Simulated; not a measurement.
# Magnetic state of EuMn2As2 from several starts, part 2 of 2

Wanted: the moments of EuMn2As2 and the energy of each order that was tried.

Plane-wave spin-polarised DFT; first run at PBEsol with U = 3.6 eV on Eu f; each input names its own settings.

So far, largest site moment (μB): step 2 (run 1 (ferro +++)) 6.89; step 3 (start 2: ferri ++−) 6.85; step 4 (start 3: antiferro q=(0,1/2,0) +−+−+−) 6.84.

In doubt: couplings from runs with rigid moments are approximate, which bears on exchange couplings and what follows from them.

## 5. Order 4, typed as antiferro q=(0,1/2,0) +−+−−+

Level of this step: PBEsol with U = 3.6 eV on Eu f; plane-wave spin-polarised DFT, collinear, default PAW files, self-consistent single point.

The density is converged from the given moments; the state reached depends on that start.

This order needs a doubled cell of 10 atoms.

input.yaml reads:

```yaml
crystal:
  lattice:
    - [4.287, 0.0, 0.0]
    - [-4.287, 7.425301812, 0.0]
    - [0.0, 0.0, 7.225]
  atoms:
    - { symbol: Eu, position: [0.0, 0.0, 0.0], spin: 7.0 }
    - { symbol: Eu, position: [0.0, 0.5, 0.0], spin: -7.0 }
    - { symbol: Mn, position: [0.3333333333, 0.3333333334, 0.62], spin: 3.5 }
    - { symbol: Mn, position: [0.3333333333, 0.8333333333, 0.62], spin: -3.5 }
    - { symbol: Mn, position: [0.6666666667, 0.1666666666, 0.38], spin: -3.5 }
    - { symbol: Mn, position: [0.6666666667, 0.6666666666, 0.38], spin: 3.5 }
    - { symbol: As, position: [0.3333333333, 0.3333333334, 0.26] }
    - { symbol: As, position: [0.3333333333, 0.8333333333, 0.26] }
    - { symbol: As, position: [0.6666666667, 0.1666666666, 0.74] }
    - { symbol: As, position: [0.6666666667, 0.6666666666, 0.74] }
magnetization:
  spin_polarized: true
kpoints:
  mp_grid: { grid: [10, 5, 6] }
hamiltonian:
  xc: pbesol
  hubbard:
    sites: [{ species: Eu, l: f, u_eff: 3.6 }]
    projectors: ortho-atomic
scf:
  occupations: { method: fermi_dirac, width: 0.05 }
  lower_state_search: "off"
checkpoint:
  write: ground.run
  compress: false
  write_wavefunctions: false
  write_every: 100000
```

On the command line:

```console
> dft run input.yaml --threads 4 --pin off --max-ram 8192MiB --backend cpu --events-out ev --progress --plain --runs-dir out
```

Numbers of over 12 decimals in the logs are rounded to 6 here.

Log:

```text
[...]
Crystal: 10 atoms, lattice volume = 229.988 Å³
Basis set: ecut = 420 eV, 4491 PW (Γ)
Bands: 110, of which v1, the nominal top of the filled ones, is band 77 counted from 1 (76 counted from 0)
Symmetry: 4 space group operations
[...]
k-points: 96 of 300
[...]
Starting moments: Σ|m| = 28 μB on 6 of 10 sites
[...]
Free energy (F): -52059.904645 eV
[...]
Internal energy: -52059.897111 eV  (E = F + TS)
E sigma→0 (E₀):  -52059.900878 eV
Entropy (-TS):   -0.007534 eV (-0.753 meV/atom)
Fermi energy:    10.463442 eV
[...]
Occupation matrices written to <dir>
[key lines of the parts left out:]
SCF converged after 19 iterations
Magnetization: 0.0000 μB (77.0000 up, 77.0000 down)
```

Run time: 1.9 min. Hardware: 4 threads of Arm Neoverse V2, shared host; peak memory 3.8 GiB; 7.7 min of CPU time.

The run ends antiferromagnetic, with moments up to 6.85 μB, 118 meV an atom below the first run in free energy.

## 6. Start 5: antiferro q=(0,1/2,0) +−−++−

The density is converged from the given moments; the state reached depends on that start.

This order needs a doubled cell of 10 atoms.

input.yaml, the sections that differ from step 5:

```yaml
crystal:
  lattice:
    - [4.287, 0.0, 0.0]
    - [-4.287, 7.425301812, 0.0]
    - [0.0, 0.0, 7.225]
  atoms:
    - { symbol: Eu, position: [0.0, 0.0, 0.0], spin: 7.0 }
    - { symbol: Eu, position: [0.0, 0.5, 0.0], spin: -7.0 }
    - { symbol: Mn, position: [0.3333333333, 0.3333333334, 0.62], spin: -3.5 }
    - { symbol: Mn, position: [0.3333333333, 0.8333333333, 0.62], spin: 3.5 }
    - { symbol: Mn, position: [0.6666666667, 0.1666666666, 0.38], spin: 3.5 }
    - { symbol: Mn, position: [0.6666666667, 0.6666666666, 0.38], spin: -3.5 }
    - { symbol: As, position: [0.3333333333, 0.3333333334, 0.26] }
    - { symbol: As, position: [0.3333333333, 0.8333333333, 0.26] }
    - { symbol: As, position: [0.6666666667, 0.1666666666, 0.74] }
    - { symbol: As, position: [0.6666666667, 0.6666666666, 0.74] }
# magnetization, kpoints, hamiltonian, scf, checkpoint: as in step 5
```

Log:

```text
[...]
Crystal: 10 atoms, lattice volume = 229.988 Å³
Basis set: ecut = 420 eV, 4491 PW (Γ)
Bands: 110, of which v1, the nominal top of the filled ones, is band 77 counted from 1 (76 counted from 0)
Symmetry: 4 space group operations
[...]
k-points: 96 of 300
[...]
Starting moments: Σ|m| = 28 μB on 6 of 10 sites
[...]
Free energy (F): -52059.887904 eV
[...]
Internal energy: -52059.884106 eV  (E = F + TS)
E sigma→0 (E₀):  -52059.886005 eV
Entropy (-TS):   -0.003798 eV (-0.380 meV/atom)
Fermi energy:    10.442258 eV
[...]
Occupation matrices written to <dir>
[key lines of the parts left out:]
SCF converged after 18 iterations
Magnetization: -0.0000 μB (77.0000 up, 77.0000 down)
```

Elapsed: 2 min, on 4 threads; peak memory 3.8 GiB; 7.4 min of CPU time.

The run ends antiferromagnetic, with moments up to 6.85 μB, 116 meV an atom below the first run in free energy.

## 7. The states side by side

Lowest of the starts tried; no proof of the ground state. Ranking, by row:

| typed order | final state | order kept | energy over the lowest (meV an atom) | energy (meV a magnetic atom) | largest moment (μB) | net moment (μB a cell) | atoms |
| --- | --- | --- | --- | --- | --- | --- | --- |
| ferri ++- | ferrimagnetic | yes | 0 | 0 | 6.852 | 7.003 | 5 |
| antiferro q=(0,1/2,0) +-+--+ | antiferromagnetic | yes | 17.57 | 29.29 | 6.849 | 0 | 10 |
| antiferro q=(0,1/2,0) +--++- | antiferromagnetic | yes | 19.25 | 32.08 | 6.85 | 0 | 10 |
| antiferro q=(0,1/2,0) +-+-+- | antiferromagnetic | yes | 56.83 | 94.72 | 6.844 | 0 | 10 |
| ferro +++ | ferromagnetic | yes | 135.4 | 225.7 | 6.891 | 15.52 | 5 |

## 8. Do the couplings give these energies?

Couplings from a run on the lowest state (rigid moments), the nearest shells, then any above a tenth of the largest J:

| pair | distance (Å) | mean J (meV) | range within the shell (meV) |
| --- | --- | --- | --- |
| Mn–Mn | 3.02 | -39.7 | 0 |
| Eu–Mn | 3.70 | -0.833 | 0.87 |
| Eu–Eu | 4.29 | 0.450 | 0 |
| Mn–Mn | 4.29 | -9.90 | 0.026 |
| Eu–Mn | 5.12 | 0.903 | 0.025 |
| Mn–Mn | 5.25 | -1.40 | 0 |
| Eu–Mn | 5.66 | 0.642 | 0.27 |
| Mn–Mn | 6.02 | -0.420 | 0 |

With E = −Σ J e·e over ordered pairs, summed pair by pair out to 10.48 Å, the orders cost (meV a magnetic atom):

| typed order | self-consistent | from the couplings |
| --- | --- | --- |
| ferri ++- | 0.0 | 0.0 |
| antiferro q=(0,1/2,0) +-+--+ | 29.3 | 13.8 |
| antiferro q=(0,1/2,0) +--++- | 32.1 | 18.2 |
| antiferro q=(0,1/2,0) +-+-+- | 94.7 | 55.9 |
| ferro +++ | 225.7 | 171.5 |

## 9. Outcome

```
lowest state found                : ferrimagnetic (typed ferri ++−)
largest site moment in that state : 6.85 μB
net moment a cell in that state   : 7 μB
next state                        : antiferromagnetic, 29.3 meV a magnetic atom higher
```

Of the runs that finished, the ferrimagnetic state from the start «ferri ++−» lies lowest, with moments up to 6.85 μB, 29 meV a magnetic atom below the next, an antiferromagnetic state. The moments on Eu and Mn change by no more than 1 % between the orders, so they keep their size. A coupling run on the lowest state with moments reads a negative rotation (-1.1 meV a cell at q = (0.00, 0.10, 0.00) of its cell, a point of a coarse mesh), so another order, collinear or not, may lie lower; for orders in the ranking the self-consistent energies outweigh this reading. The couplings rank the orders as the self-consistent runs do; the largest miss is 54.2 meV, on an order at 226 meV.

Caveats: Only free energies at a smearing of 0.05 eV are compared; with states at the Fermi level the differences shift at zero width. Only 5 distinct collinear end states were compared; further patterns, canted and longer-period orders are not in the ranking. The cell is a database entry; whether it is the phase that this substance takes at low temperature was not checked, so the results belong to this structure alone. The program's own search for lower states was off in the run that this rests on. The 4f shell is half filled, so it carries no orbital moment to first order.

[Logs and program files are shortened in this print: banners, set-up blocks, solver, clock and traceback lines can be left out without a mark of their own.]

[Logs are printed without paths, hosts, clocks, repeated set-up lines and the standing remarks that a program may print on its own settings, such as how far it seeks lower states.]

[Hosts, paths, dates, database ids (printed as entryN), source tags and the programs' standing remarks are cut or masked in the printed files.]

[Where a cell is said to come from a database of computed structures, the database is the Materials Project.]
